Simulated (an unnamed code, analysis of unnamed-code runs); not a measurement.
# Preparing Si (Fd-3m) as a host crystal

Aim: the runs on the perfect crystal Si (Fd-3m) that a defect calculation needs first.

Method: plane-wave PAW DFT, PBE; relaxation of the host's cell and atoms, in the first sound run; inputs show where later runs differ, in the unnamed code.

Experimental background.

For Si, diamond cubic (unstructured n-type silicon wafer, reference for black silicon, 300 K), “Enhanced near-infrared absorber: two-step fabricated structured black silicon and its device application” (2018, pmc:6179974) gives, by absorptance spectroscopy with Tauc analysis: band gap (indirect optical gap from Tauc plot of Kubelka-Munk function) 1.12 eV [Extrapolated Tauc tangent of Kubelka-Munk function at room temperature; phonon-assisted …].

Report form: the programs' logs are mostly left out.

### Step 1. Starting point

Symmetry: Fd-3m, No. 227, cubic system. Conventional cell: a = 5.433 Å, b = 5.433 Å, c = 5.433 Å, α = 90.00°, β = 90.00°, γ = 90.00°. Nearest to Si lie 4 Si at 2.35 Å.

### Step 2. Host cell relaxation

Lattice and positions are set free, within the symmetry that the program keeps.

cell/input.yaml

```yaml
crystal:
  lattice:
    - [0.0, 2.7163948, 2.7163948]
    - [2.7163948, 0.0, 2.7163948]
    - [2.7163948, 2.7163948, 0.0]
  atoms:
    - { symbol: Si, position: [0.0, 0.0, 0.0] }
    - { symbol: Si, position: [0.25, 0.25, 0.25] }
basis:
  ecutwfc: 420
  xc_grid: 2
hamiltonian:
  xc: pbe
kpoints:
  mp_grid: { grid: [9, 9, 9] }
scf:
  occupations: { method: fixed }
  max_iter: 100
relax:
  f_tol: 0.005
  max_steps: 60
  cell: {}
output:
  forces: true
  stress: true
checkpoint:
  write: "../cell.run"
  compress: false
  write_wavefunctions: false
  write_every: 100000
```

Command:

```bash
dft run input.yaml --threads 12 --pin off --max-ram 56524MiB --backend cuda --events-out ev --progress --plain --runs-dir out
```

The job ended after 2.1 s (1 × NVIDIA GB200 with 12 threads of Arm Neoverse V2, shared host; peak memory 1 GiB).

Relaxation path:

```tsv
step	energy less that of the first step (eV)	largest force component (eV/Å)	pressure (GPa)	volume (Å³)
1	0.0000	0.0000	1.91	40.09
2	-0.0045	0.0000	0.46	40.71
3	-0.0048	0.0000	0.01	40.91
4*	-0.0049	0.0000	0.02	40.91
```

Relaxation steps marked * repeat the geometry before them on a plane-wave basis chosen anew for their cell, so energy and pressure can jump there.

```tsv
conventional cell, symmetrised	before	after	change
a (Å)	5.433	5.470	+0.7 %
b (Å)	5.433	5.470	+0.7 %
c (Å)	5.433	5.470	+0.7 %
volume (Å³/atom)	20.04	20.46	+2.1 %
```

The relaxed structure:

```
Si
1.0
     0.00000    2.73491    2.73491
     2.73491    0.00000    2.73491
     2.73491    2.73491    0.00000
Si
2
Direct
  0.00000 0.00000 0.00000
  0.25000 0.25000 0.25000
```

Numbers from this step:

```
pressure : 0.02080 GPa
```

The relaxation ends with a pressure of 0.02 GPa.

### Step 3. Dielectric tensors of the host

The response to a uniform electric field gives the electronic dielectric tensor.

This step: plane-wave PAW DFPT, PBE; dielectric tensors, Born charges and zone-centre modes of the host (unnamed code).

eps/input.yaml

```yaml
crystal:
  lattice:
    - [0.0, 2.7349101877, 2.7349101877]
    - [2.7349101877, 0.0, 2.7349101877]
    - [2.7349101877, 2.7349101877, 0.0]
  atoms:
    - { symbol: Si, position: [0.0, 0.0, 0.0] }
    - { symbol: Si, position: [0.25, 0.25, 0.25] }
basis:
  ecutwfc: 420
hamiltonian:
  xc: pbe
kpoints:
  mp_grid: { grid: [8, 8, 8] }
scf:
  occupations: { method: fixed }
  max_iter: 100
phonons:
  method: dfpt
  dielectric: true
  rigid_motions: translations
```

Elapsed: 6.2 s, on 1 × NVIDIA GB200 with 12 threads; peak memory 1.6 GiB; 19 s of CPU time.

Electronic dielectric tensor:

```
12.98  0.00  0.00
 0.00 12.98  0.00
 0.00  0.00 12.98
```

Static dielectric tensor:

```
12.98  0.00  0.00
 0.00 12.98  0.00
 0.00  0.00 12.98
```

The electronic dielectric tensor is isotropic, 12.98. The static dielectric tensor is isotropic, 12.98.

### Step 4. Primitive cell on a dense mesh

A dense mesh gives the host's converged energy, against which the supercell's sampling is tested.

This step: plane-wave PAW DFT, PBE; single point of the host's primitive cell on a dense mesh (unnamed code).

dense/input.yaml

```yaml
crystal:
  lattice:
    - [0.0, 2.7349101877, 2.7349101877]
    - [2.7349101877, 0.0, 2.7349101877]
    - [2.7349101877, 2.7349101877, 0.0]
  atoms:
    - { symbol: Si, position: [0.0, 0.0, 0.0] }
    - { symbol: Si, position: [0.25, 0.25, 0.25] }
basis:
  ecutwfc: 420
  xc_grid: 2
hamiltonian:
  xc: pbe
kpoints:
  mp_grid: { grid: [9, 9, 9] }
scf:
  occupations: { method: fermi_dirac, width: 0.01 }
  max_iter: 80
```

Wall time 1.4 s (1 × NVIDIA GB200 with 12 threads); peak memory 1 GiB.

### Step 5. Self-consistent run

This step: plane-wave PAW DFT, PBE; single point of the defect-free supercell, a test of its k-points (unnamed code).

System of this step: Si (Fd-3m). The cell holds 216 atoms: 216 Si. Cell: a = 16.409 Å, b = 16.409 Å, c = 16.409 Å, α = 90.0°, β = 90.0°, γ = 90.0°.

pristine.sampling/input.yaml

```yaml
crystal:
  lattice:
    - [16.409461126, 0.0, 0.0]
    - [0.0, 16.409461126, 0.0]
    - [0.0, 0.0, 16.409461126]
  atoms:
    - { symbol: Si, position: [0.0, 0.0, 0.0] }
    - { symbol: Si, position: [0.0, 0.1666666667, 0.1666666667] }
    - { symbol: Si, position: [0.1666666667, 0.0, 0.1666666667] }
    - { symbol: Si, position: [0.1666666667, 0.1666666667, 0.0] }
    - { symbol: Si, position: [0.0833333333, 0.0833333333, 0.0833333333] }
    - { symbol: Si, position: [0.0833333333, 0.25, 0.25] }
    - { symbol: Si, position: [0.25, 0.0833333333, 0.25] }
    - { symbol: Si, position: [0.25, 0.25, 0.0833333333] }
    - { symbol: Si, position: [0.0, 0.0, 0.3333333333] }
    - { symbol: Si, position: [0.0, 0.1666666667, 0.5] }
    - { symbol: Si, position: [0.1666666667, 0.0, 0.5] }
    - { symbol: Si, position: [0.1666666667, 0.1666666667, 0.3333333333] }
    - { symbol: Si, position: [0.0833333333, 0.0833333333, 0.4166666667] }
    - { symbol: Si, position: [0.0833333333, 0.25, 0.5833333333] }
    - { symbol: Si, position: [0.25, 0.0833333333, 0.5833333333] }
    - { symbol: Si, position: [0.25, 0.25, 0.4166666667] }
    - { symbol: Si, position: [0.0, 0.0, 0.6666666667] }
    - { symbol: Si, position: [0.0, 0.1666666667, 0.8333333333] }
    - { symbol: Si, position: [0.1666666667, 0.0, 0.8333333333] }
    - { symbol: Si, position: [0.1666666667, 0.1666666667, 0.6666666667] }
    - { symbol: Si, position: [0.0833333333, 0.0833333333, 0.75] }
    - { symbol: Si, position: [0.0833333333, 0.25, 0.9166666667] }
    - { symbol: Si, position: [0.25, 0.0833333333, 0.9166666667] }
    - { symbol: Si, position: [0.25, 0.25, 0.75] }
    - { symbol: Si, position: [0.0, 0.3333333333, 0.0] }
    - { symbol: Si, position: [0.0, 0.5, 0.1666666667] }
    - { symbol: Si, position: [0.1666666667, 0.3333333333, 0.1666666667] }
    - { symbol: Si, position: [0.1666666667, 0.5, 0.0] }
    - { symbol: Si, position: [0.0833333333, 0.4166666667, 0.0833333333] }
    - { symbol: Si, position: [0.0833333333, 0.5833333333, 0.25] }
[... 180 atom lines left out ...]
    - { symbol: Si, position: [0.8333333333, 0.6666666667, 0.8333333333] }
    - { symbol: Si, position: [0.8333333333, 0.8333333333, 0.6666666667] }
    - { symbol: Si, position: [0.75, 0.75, 0.75] }
    - { symbol: Si, position: [0.75, 0.9166666667, 0.9166666667] }
    - { symbol: Si, position: [0.9166666667, 0.75, 0.9166666667] }
    - { symbol: Si, position: [0.9166666667, 0.9166666667, 0.75] }
basis:
  ecutwfc: 420
  xc_grid: 2
hamiltonian:
  xc: pbe
kpoints:
  mp_grid: { grid: [1, 1, 1] }
scf:
  occupations: { method: fermi_dirac, width: 0.01 }
  max_iter: 80
```

It took 2.1 s on 1 × NVIDIA GB200 with 12 threads; peak memory 1.6 GiB; 4.7 s of CPU time.

Numbers from this step:

- energy over dense mesh: 0.01379 eV/atom

### Step 6. Summary of results

```
primitive cell vectors, lengths                                     : 3.868, 3.868, 3.868 Å
electronic dielectric constant                                      : 12.98
static dielectric constant                                          : 12.98
gap on the k-mesh of the response run (PBE)                         : 0.65 eV
energy an atom at the zone centre alone less that on the dense mesh : 0.014 eV
```

In words: Step 2: The cell grew by 2.1 % in volume. The k-mesh can miss the band edges, so this gap is an upper bound at this level. All at zero temperature.

Computed beside measured:

| quantity | measured | PBE |
| --- | --- | --- |
| band gap (gap on the k-mesh) (eV) | 1.12 | 0.62 (-0.50 eV) |

Measured values from pmc:6179974 (2018).

How well it matches: The band gap is off by -0.50 eV. Local and semilocal functionals usually give gaps below the measured ones. The computed gap is read on a k-mesh, which can miss the band edges. An optical gap can lie under the band gap by the exciton's binding. Zero-point and thermal motion shift the measured gap.

[Logs are printed without paths, hosts, clocks, repeated set-up lines and the standing remarks that a program may print on its own settings, such as how far it seeks lower states.]

[Hosts, paths, dates, database ids (printed as entryN), source tags and the programs' standing remarks are cut or masked in the printed files.]

[Runs of the host that timed out are not shown.]

[For some hosts the program warned that the k-mesh of the response run may be too coarse for force constants and the static dielectric constant; such warnings are not always shown.]

[The program warned that the k-mesh of a response run behind this text may be too coarse: force constants, and the static dielectric constant and all else formed from them, are not shown converged.]
